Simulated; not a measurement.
# Charge state +1 of H_i (4-fold void) in YPO4 (I4_1/amd), part 2 of 2

Aim: the structure, spin and electronic states of H_i (4-fold void) in YPO4 (I4_1/amd) with charge +1. The model is a cell of 48 host atoms with 1 H put in.

Plane-wave PAW DFT, LDA; relaxation and single points of a defect supercell at fixed charge in a uniform background.

So far. Step 2 (Geometry, LDA): Among the atoms that came to bonding distance: O28–H49 1.04 Å (from 1.92).

## Step 3: Single point

Level of this step: plane-wave PAW DFT, LDA; single point of a charged defect supercell on the structure relaxed with LDA.

This run also reports how far each state near the gap is spread.

Input file qp1.point/input.yaml:

```yaml
crystal:
  checkpoint: "../qp1.relax_smeared.run"
  host: checkpoint
total_charge: 1
basis:
  ecutwfc: 420
  xc_grid: 2
hamiltonian:
  xc: lda
kpoints:
  mp_grid: { grid: [1, 1, 1] }
scf:
  occupations: { method: fermi_dirac, width: 0.01 }
  max_iter: 60
output:
  forces: true
  eigenvalues: true
  charged_corrections:
    epsilon: [3.21, 3.21, 3.63]
    static_epsilon: [8.66, 8.66, 9.87]
    defect_position: [0.839241, 0.285759, 0.910759]
  eigenstates: { localisation: true }
  populations: true
  band_densities: [{ bands: [v1, v1] }, { bands: [c1, c1] }]
  write_density: true
  write_potential: true
  volumetric_format: npy
checkpoint:
  write: "../qp1.point.run"
  compress: false
  write_wavefunctions: false
  write_every: 100000
```

Launch:

```console
> dft run input.yaml --threads 4 --pin off --max-ram 7536MiB --backend cpu --events-out ev --progress --plain --runs-dir out
```

Numbers of over 12 decimals in the logs are rounded to 6 here.

The program printed:

```text
[...]
crystal.checkpoint: the structure is that of <dir>, a `relax` run, at its step 13: its result, under lda at a charge of 1 e; 49 atoms read, 0 with a starting moment; no density is read with it (checkpoint.read); crystal.structure_sha256 for this input is
[...]
Crystal: 49 atoms, lattice volume = 553.251 Å³
Basis set: ecut = 420 eV, 10759 PW (Γ), exchange–correlation on 128×128×144 points (8 copies of the dense FFT grid, shifted against one another)
Bands: 209, of which v1, the nominal top of the filled ones, is band 160 counted from 1 (159 counted from 0)
Symmetry: 1 space group operations
[...]
k-points: 1
[...]
SCF iter   1: F=—  HF=-53636.155567 eV  |F-HF|=—  |Δ(HF+E_count)|=         —  Δρ=1.20e-2  dr2=7.31e-1  ethr=1.77e-3  ⟨swp⟩=8.0  Hψ=1055  notcnv=0  defer=13
[...]
SCF iter   9: F=-53635.940179 eV  HF=-53635.940179 eV  |F-HF|=1.38e-9  |Δ(HF+E_count)|=   2.02e-8  Δρ=1.12e-6  dr2=7.39e-9  ethr=3.13e-11  ⟨swp⟩=23.0  Hψ=1983  notcnv=0
SCF 1 converged in 9 iterations: F = -53635.940179 eV  dr2 = 7.39e-9
[...]
SCF converged after 9 iterations
Free energy (F): -53635.940179 eV
[...]
Internal energy: -53635.940179 eV  (E = F + TS)
E sigma→0 (E₀):  -53635.940179 eV
Fermi energy:    9.854037 eV
[...]
--- Forces (eV/Å), atoms counted from 1 ---
  atom   1  Y      0.00038853    -0.00161127    -0.00021864
  atom   2  Y     -0.00169247     0.00115836     0.00009196
  [... 5 atoms left out ...]
  atom   8  Y     -0.00266062    -0.00025953    -0.00157267
  [... 3 atoms left out ...]
  atom  12  P     -0.00036821    -0.00053051     0.00008864
  [... 2 atoms left out ...]
  atom  15  P     -0.00137847    -0.00081180     0.00054706
  [... 1 atom left out ...]
  atom  17  O     -0.00105438    -0.00018742     0.00117492
  [... 10 atoms left out ...]
  atom  28  O     -0.00184717    -0.00248239     0.00088077
  [... 2 atoms left out ...]
  atom  31  O      0.00013863     0.00013596     0.00034988
  [... 3 atoms left out ...]
  atom  35  O      0.00166052     0.00249895     0.00045579
  [... 4 atoms left out ...]
  atom  40  O      0.00032265    -0.00134376     0.00038581
  [... 8 atoms left out ...]
  atom  49  H      0.00008843     0.00279658    -0.00034928
  max |Σ_I F_I| component: 2.97e-5 eV/Å
[...]
F Makov-Payne    = n/a  (the rows are of the electrons' constant alone; dft place-levels tells what screens the charge)
[...]
--- Band table (eV) ---
[...]
--- Löwdin populations: 49 sites ---
  site symbol       q [e]
     0      Y      9.8335
     1      Y      9.8282
  [... 5 atoms left out ...]
     7      Y      9.8396
  [... 3 atoms left out ...]
    11      P      2.8458
  [... 2 atoms left out ...]
    14      P      2.8586
  [... 1 atom left out ...]
    16      O      6.7136
  [... 10 atoms left out ...]
    27      O      6.6257
  [... 2 atoms left out ...]
    30      O      6.7073
  [... 3 atoms left out ...]
    34      O      6.7165
  [... 4 atoms left out ...]
    39      O      6.7136
  [... 8 atoms left out ...]
    48      H      0.6108
  spilling = 0.011063 (of n_electrons = 320.000000)
--- Band densities, each state counted as filled ---
  window                                       electrons  max residual (eV)  cut levels
  bands: [v1, v1]                               2.000000             2.3e-9           0
  bands: [c1, c1]                               2.000000             1.8e-4           0
```

The job ended after 2.8 s (4 threads of Intel Xeon Platinum 8559C (Emerald Rapids), shared host; peak memory 0.82 GiB).

In the SCF lines HF is the Harris–Foulkes energy and dr2 the Hartree energy of the density residual, in eV; the loop may stop once dr2 is under the threshold and the program's other checks hold. Hψ counts applications of the Hamiltonian.

States next to the filling edge at the first k-point, on the run's own zero (eigenstates.tsv). The participation number counts the atoms that a state is spread over, of 49; bands count from 0.

| spin | band | energy (eV) | occupation | participation | largest share on | share |
| --- | --- | --- | --- | --- | --- | --- |
| both | 154 | 6.363 | 2.00 | 18.7 | O41 | 0.10 |
| both | 155 | 6.380 | 2.00 | 21.1 | O27 | 0.09 |
| both | 156 | 6.407 | 2.00 | 15.8 | O33 | 0.13 |
| both | 157 | 6.458 | 2.00 | 11.2 | O36 | 0.12 |
| both | 158 | 6.527 | 2.00 | 10.9 | O40 | 0.12 |
| both | 159 | 6.829 | 2.00 | 27.9 | O48 | 0.05 |
| both | 160 | 12.879 | 0.00 | 29.3 | Y7 | 0.11 |
| both | 161 | 13.015 | 0.00 | 16.2 | Y7 | 0.19 |
| both | 162 | 13.068 | 0.00 | 15.5 | Y4 | 0.19 |
| both | 163 | 13.099 | 0.00 | 12.2 | Y1 | 0.24 |
| both | 164 | 13.198 | 0.00 | 10.1 | Y8 | 0.26 |

Under LDA at the zone centre alone, the highest filled state is spread over 28 of 49 atoms, and the lowest empty one, 6.05 eV above it, is spread over 29 of 49 atoms.

Valence electrons by atom (Löwdin), nearest atoms first, with the excess over far atoms of the same element, which can also hold differences between inequivalent host sites (the log counts sites from 0):

| atom | distance from the centre (Å) | electrons | excess |
| --- | --- | --- | --- |
| H49 | 0.80 | 0.611 | - |
| O28 | 1.55 | 6.626 | -0.075 |
| O35 | 1.66 | 6.717 | 0.016 |
| O17 | 1.94 | 6.714 | 0.013 |
| O40 | 1.95 | 6.714 | 0.013 |
| Y8 | 2.33 | 9.840 | 0.009 |
| Y1 | 2.38 | 9.834 | 0.003 |
| P15 | 2.78 | 2.859 | 0.012 |

Smooth density of the highest filled band in the ac plane at fractional y = 0.286, through the centre, with atoms of Y and P and O and H within 0.45 Å of it.

Ten steps, logarithmic in the rise over the least value, from '0' (0.00 × 1e-2 Å⁻³) to '9' (9.17 × 1e-2 Å⁻³), each cell a mean:
```
0000000011100000000000000
0000000011100000000000000
2100001110000000001000012
4420002221001232001100123
7752002221001465200000124
7984100110000478510000013
3774100000000158720000000
0244100101210048962000000
0123201332331025764100000
0001100367543102343100000
0000000258842100111000000
0010000136761000000001321
1011110012442000000002454
3101110000111000001001355
4200111000000000012211234
2210011000000000013321112
0000001000111000002321000
0000000000022100000121000
1100000000024310000001000
0100000000036741000000000
1331000000014653000000001
2343000000001332100000000
1222100000000011000011000
0011000011000000000111000
```
Columns run along a (9.1 Å), rows up along c (9.6 Å). Atoms in or near the plane, at fractional coordinates: Y at (0.25, 0.25), P at (0.25, 0.75), O at (0.08, 0.74), O at (0.86, 0.08), O at (0.50, 0.18), O at (0.42, 0.59), O at (0.62, 0.71), H at (0.80, 0.99).

Smooth density of the lowest empty band in the ac plane at fractional y = 0.286, through the centre, with atoms of Y and P and O and H within 0.45 Å of it.

Ten steps, logarithmic in the rise over the least value, from '0' (0.000 Å⁻³) to '9' (0.067 Å⁻³), each cell a mean:
```
2332211111012344446897320
2332211111111233334677631
2232211222111123323456643
1123322332210012222244542
1112334544320232111123331
3541113565430476200001220
2564101465541277300023110
0243101134442134000034301
2100001332232100000013202
4321000256222100001100024
4432211035401100001111134
4433222211201100001111123
3443222344443200000111112
3443222345666420000112212
3343101235677641111022222
3343111024567752022023332
2233135412345553012145532
0023237740121111001367751
4411225752000331001479973
5641110331000443100158996
4652011000121121001465897
5221012211223321222489767
5420112211123443456559964
3432112111113444457885761
```
Columns run along a (9.1 Å), rows up along c (9.6 Å). Atoms in or near the plane, at fractional coordinates: Y at (0.25, 0.25), P at (0.25, 0.75), O at (0.08, 0.74), O at (0.86, 0.08), O at (0.50, 0.18), O at (0.42, 0.59), O at (0.62, 0.71), H at (0.80, 0.99).

Valence density in the ac plane at fractional y = 0.286, through the centre, with atoms of Y and P and O and H within 0.45 Å of it. It is the smooth field of the valence electrons, not physical close to the nuclei.

Ten steps, logarithmic in the rise over the least value, from '0' (0.0 e/Å³) to '9' (6.6 e/Å³), each cell a mean:
```
1000000001121100011245543
1001110000111100011112222
1112222100011211111111111
3333444310012333211111123
6654455431013565422221124
7987544542113688742333324
6998643443212589974356544
4687654555321369975356764
3355434567642135664346775
3222222468874212333224565
3110000247886310111112344
2110000024675310000001344
3211100001344321110001244
4321110000122212332100134
3322221000011123454310012
2224553111121223466531001
1125777522344322356542111
3225788753567532234543223
5544688864578853222344334
6764468874468874223444445
6775335654235664223576544
4565311232112343213688753
2233210012111111113589863
1111100011221000012467764
```
Columns run along a (9.1 Å), rows up along c (9.6 Å). Atoms in or near the plane, at fractional coordinates: Y at (0.25, 0.25), P at (0.25, 0.75), O at (0.08, 0.74), O at (0.86, 0.08), O at (0.50, 0.18), O at (0.42, 0.59), O at (0.62, 0.71), H at (0.80, 0.99).

From the caveats of place-levels on the LDA run of this state at the zone centre alone, each cut to its opening words:

- charge +1: it parts from the run at its places by a charge that spreads by about 2.6 Å along one vector (1.3 Å or more is wide), by its potential at epsilon [3.21, 3.21, [...]
- charge +1: its only k-point is the zone centre, where a defect's energies can be off by tenths of an eV or more
- charge +1: its alignment with the host at atomic sites is doubtful: the mean over the far sites moves by -0.1115 eV from their farther parts to their nearer, more than [...]
- charge +1: its displacements don't fall off away from the defect: farther atoms stand 0.034 Å off the host's places

## Step 4: Results

- charge: +1
- total moment: none, the run has no spin polarisation
- energy gained in the first finished relaxation of this state as set up: 4.62 eV, from the start as set up
- largest displacement from the places given at the start: 0.80 Å
- neighbours of H49: O 1.04, O 1.66, P 2.15, O 2.35, O 2.35, P 2.44 Å
- highest filled state at the first k-point: spread over 28 of 49 atoms
- lowest empty state at the first k-point: 6.05 eV above it, spread over 29 of 49 atoms

What this shows: At charge +1 the cell relaxes by 4.62 eV from its start (a figure that depends in part on that start) in its first finished relaxation; after the last one (LDA) atoms stand up to 0.80 Å from the places given at the start; at the first k-point the highest filled state is spread over 28 of 49 atoms and the lowest empty one lies 6.05 eV above it. place-levels (LDA) holds charge +1 at 0 μB. The energy fell by 4.620 eV from the randomly displaced start; against the sites as typed, H49 ends farthest off, by 0.80 Å, once the mean shift is taken out. H49 ends 0.80 Å from where it was put, so the defect's name tells the start alone. Against a neutral run at the same places, place-levels reads the difference in charge as wide (2.56 Å where it is widest against the cell, wide from 1.30 Å); the carrier so read can be that of either run. What this leaves open: sampling at the zone centre alone can move energies of charged and open-shell states by tenths of an eV or more in cells of this size; LDA makes the gap too small and tends to spread out bound carriers.

[Logs are printed without paths, hosts, clocks, repeated set-up lines and the standing remarks that a program may print on its own settings, such as how far it seeks lower states.]

[Hosts, paths, dates, database ids (printed as entryN), source tags and the programs' standing remarks are cut or masked in the printed files.]

[A defect's name tells the site on which it was built; relaxed atoms can leave that site.]

[For some hosts the program warned that the k-mesh of the response run may be too coarse for force constants and the static dielectric constant; such warnings are not shown here.]
